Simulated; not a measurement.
# SnSeS (model structure): second-harmonic generation and kin

How strongly does SnSeS (model structure) double the frequency of light? The cell was made here by substitution or stacking, whether or not such a phase is known.

Program: an electronic-structure code. Level of theory: DFT, PBE, plane-wave PAW, default files, scalar-relativistic, independent-particle optical response without local fields. Results are calculated unless marked as measured.

This is a report of a sequence of runs, with most program output left out.

## 1. The starting structure

The cell holds 3 atoms: 1 Sn, 1 Se and 1 S. Its edges and angles: a = 3.317 Å, b = 3.317 Å, c = 29.354 Å, α = 90.0°, β = 90.0°, γ = 120.0°. All Ti replaced by Sn in a single layer of TiSeS. Vacuum lies along c. The height across the vacuum is the one that the program set for its solve, not the one typed.

## 2. Relaxation

Spectra hang on bond lengths, so the cell is first brought to its minimum.

This step: DFT, PBE, plane-wave PAW, default files, scalar-relativistic, relaxation.

Input file input.yaml:

```yaml
crystal:
  lattice:
    - [3.31702573, 0.0, 0.0]
    - [-1.65851287, 2.87262855, 0.0]
    - [0.0, 0.0, 18.92030911]
  atoms:
    - { symbol: Sn, position: [0.0, 0.0, 0.49346447] }
    - { symbol: Se, position: [0.66666667, 0.33333333, 0.57338539] }
    - { symbol: S, position: [0.33333333, 0.66666667, 0.42661461] }
  periodic: [true, true, false]
kpoints:
  mp_grid: { grid: [9, 9, 1] }
scf:
  occupations: { method: fermi_dirac, width: 0.05 }
hamiltonian:
  xc: pbe
  pseudopotentials: { kind: paw }
output:
  forces: true
  stress: true
relax:
  f_tol: 0.02
  max_steps: 50
  cell: {}
```

Run with:

```
dft run input.yaml --threads 4 --pin off --max-ram 8192MiB --backend cpu --events-out ev --progress --plain --runs-dir out
```

It took 6.7 s on 4 threads of AMD EPYC 9R45, shared host; peak memory 0.71 GiB.

With the open boundary the program solves in a cell lengthened to 29.4 Å along the normal; volumes below are of that cell.

Relaxation path:

```
step  energy less that of the first step (eV)  largest force component (eV/Å)  volume (Å³)
   1                                   0.0000                          6.3895       279.70
   2                                  -1.8487                          1.8457       290.80
   3                                  -2.5913                          0.8109       319.72
   4                                  -2.8839                          0.2104       348.85
   5                                  -2.9122                          0.0416       360.33
   6                                  -2.9131                          0.0069       363.08
  7*                                  -2.9244                          0.0132       363.08
   8                                  -2.9245                          0.0056       364.11
  9*                                  -2.9246                          0.0056       364.11
```

Relaxation steps marked * repeat the geometry before them on a plane-wave basis chosen anew for their cell, so energy and pressure can jump there.

Forces are held to the 6 operations that the run works with; a distortion that breaks them can't arise in this run.

```
cell as run  before  after   change
      a (Å)   3.317  3.785  +14.1 %
      b (Å)   3.317  3.785  +14.1 %
```

The atoms that moved most (Å, along periodic axes as changes of fractional coordinates times the final cell, across vacuum about the mean position):

```
atom     dx     dy      dz  length
  S3  0.000  0.000  -0.163   0.163
 Se2  0.000  0.000   0.133   0.133
 Sn1  0.000  0.000   0.030   0.030
```

The relaxed structure:

```xyz
3
Lattice="3.7846 0.0000 0.0000 -1.8923 3.2776 0.0000 0.0000 0.0000 29.3539" Properties=species:S:1:pos:R:3
Sn    0.0000    0.0000    9.3667
Se    1.8923    1.0925   10.9817
S     0.0000    2.1850    7.9085
```

The relaxation ends with a largest force component of 0.0056 eV/Å.

## 3. Ground state and bands

First the ground state: is it a metal or has it a gap?

This step: DFT, PBE, plane-wave PAW, default files, scalar-relativistic, ground state.

Input file input.yaml:

```yaml
crystal:
  lattice:
    - [3.7845963281, 3.3e-09, 0.0]
    - [-1.8922981669, 3.2775565616, 0.0]
    - [0.0, 0.0, 29.3538970518]
  atoms:
    - { symbol: Sn, position: [0.0, 0.0, 0.3190944388] }
    - { symbol: Se, position: [0.6666666667, 0.3333333333, 0.3741133772] }
    - { symbol: S, position: [0.3333333333, 0.6666666667, 0.26941767] }
  periodic: [true, true, false]
kpoints:
  mp_grid: { grid: [8, 8, 1] }
  band_path:
    path:
      - [0.0, 0.0, 0.0]
      - [0.5, 0.0, 0.0]
      - [0.33333333, 0.33333333, 0.0]
      - [0.0, 0.0, 0.0]
    npoints: 20
scf:
  occupations: { method: fermi_dirac, width: 0.05 }
  n_extra_bands: 7
hamiltonian:
  xc: pbe
  pseudopotentials: { kind: paw }
output:
  forces: true
  stress: true
  populations: true
  write_bands: true
```

The job ended after 2.5 s (4 threads; peak memory 0.84 GiB).

This step gave:

| Quantity | Value |
| --- | --- |
| free energy | -12396.3900 eV |
| Fermi energy | -5.745 eV |
| gap by band count | 0.9669 eV |
| electrons | 36 |
| symmetry operations | 6 |
| gap on the path | 0.9669 eV |
| least direct gap on the path | 1.366 eV |

There is a gap, 0.97 eV on the path.

## 4. Spectrum

The spectrum is a sum over vertical transitions between filled and empty bands at the fixed density, so many empty bands are needed.

This step: DFT, PBE, plane-wave PAW, default files, scalar-relativistic, independent-particle optical response without local fields.

input.yaml, the sections that differ from step 3:

```yaml
kpoints:
  mp_grid: { grid: [8, 8, 1] }
scf:
  occupations: { method: fixed }
output:
  optics:
    e_range: [0, 20]
    de: 0.05
    sigma: 0.05
    nscf_kmesh: { grid: [15, 15, 1] }
    bands: { spectra_wanted_up_to: 20 }
# crystal, hamiltonian: as in step 3
```

Run time: 29 s. Hardware: 4 threads; peak memory 1.6 GiB; 1.8 min of CPU time.

Read-outs, printed or worked out from the files:

| Item | Value |
| --- | --- |
| static polarisability along x | 4.532 Å |
| onset (0.5 % absorbance, or the direct gap if higher) | 1.393 eV |
| strongest absorbance peak | 4.677 eV |
| peak absorbance | 27.86 % |
| least direct gap on the mesh | 1.382 eV |
| bands summed | 114 |
| spectra valid up to | 27.02 eV |
| program's estimate of the k-sum error in Im epsilon | 0.07 % |
| electrons in the f-sum | 20.02 |

The absorbance of the free sheet, E ∥ x or y has structure finer than the step of the table below, so its rows give means over 0.5 eV, whole bins alone (the curve runs from 0 to 20 eV). Peaks (eV: height): 3.65: 23.2, 4.70: 27.3, 6.00: 17.6, 6.40: 19.9, 6.65: 18.2, 8.60: 15.5.

The absorbance of the free sheet, E ∥ x or y by photon energy; means over each step:

photon energy (eV), absorbance of the free sheet, E ∥ x or y (%) and a bar:
```
      1.0        0.0 
      1.5        0.7 #
      2.0        2.0 ####
      2.5        3.3 ######
      3.0        4.5 ########
      3.5       16.1 #############################
      4.0       13.3 ########################
      4.5       16.8 ##############################
      5.0       16.3 #############################
      5.5       13.2 ########################
      6.0       15.0 ###########################
      6.5       15.7 ############################
      7.0        7.5 #############
      7.5        5.5 ##########
      8.0        6.1 ###########
      8.5       11.5 ####################
      9.0       10.4 ##################
      9.5        7.1 #############
     10.0        6.3 ###########
     10.5        4.7 ########
     11.0        5.0 #########
     11.5        5.1 #########
     12.0        4.5 ########
     12.5        4.5 ########
     13.0        3.7 #######
     13.5        3.5 ######
     14.0        2.9 #####
     14.5        2.6 #####
     15.0        2.4 ####
     15.5        2.2 ####
     16.0        1.7 ###
     16.5        1.6 ###
     17.0        1.7 ###
     17.5        1.6 ###
     18.0        1.5 ###
     18.5        1.3 ##
     19.0        1.1 ##
     19.5        1.0 ##
```

## 5. Second-order susceptibility

The static χ(2) follows from first-order wave functions by the 2n+1 theorem, local fields included.

This step: DFT, PBE, plane-wave PAW, default files, scalar-relativistic, static second-order response by perturbation theory.

Changes to input.yaml since step 4:

```diff
@@ -17,8 +17,3 @@
   pseudopotentials: { kind: paw }
-output:
-  optics:
-    e_range: [0, 20]
-    de: 0.05
-    sigma: 0.05
-    nscf_kmesh: { grid: [15, 15, 1] }
-    bands: { spectra_wanted_up_to: 20 }
+dielectric:
+  raman: true
```

It took 4.5 min on 4 threads; peak memory 2.9 GiB.

Read-outs, printed or worked out from the files:

* largest chi(2) component at low energy: 44.72 nm pm/V

Static second-order susceptibility; symmetry ties some of these components together, cell value times cell height. Chi2, by row:

```
component  χ(2) (nm·pm/V)
      xxy          -44.72
      yyy           44.72
```

## 6. Outcome

```json
{
 "gap on the path": "0.967 eV",
 "least direct gap on the path": "1.37 eV",
 "static polarisability along x": "4.53 Å",
 "onset (0.5 % absorbance, or the direct gap if higher)": "1.39 eV",
 "strongest absorbance peak": "4.68 eV",
 "peak absorbance": "27.9 %",
 "largest chi(2) component at low energy (second-order susceptibility)": "44.7 nm pm/V"
}
```

The largest component at low energy is 44.7 nm pm/V. In the base spectrum excitons and phonon-assisted transitions are missing, and so are local fields; PBE gaps are as a rule too small, which pulls the onset down and the polarisability up. In the base run ε includes the program's bounded estimate of what the bands above those summed add. Spin-orbit coupling is left out although heavy atoms are present. In the base run the cell is 29.4 Å high, and the in-plane polarisability is (ε − 1) times that height over 4π; a run in another cell uses its own height.

[Logs are printed without paths, hosts, clocks, repeated set-up lines and the standing remarks that a program may print on its own settings, such as how far it seeks lower states.]

[Hosts, paths, dates, database ids (printed as entryN), source tags and the programs' standing remarks are cut or masked in the printed files.]
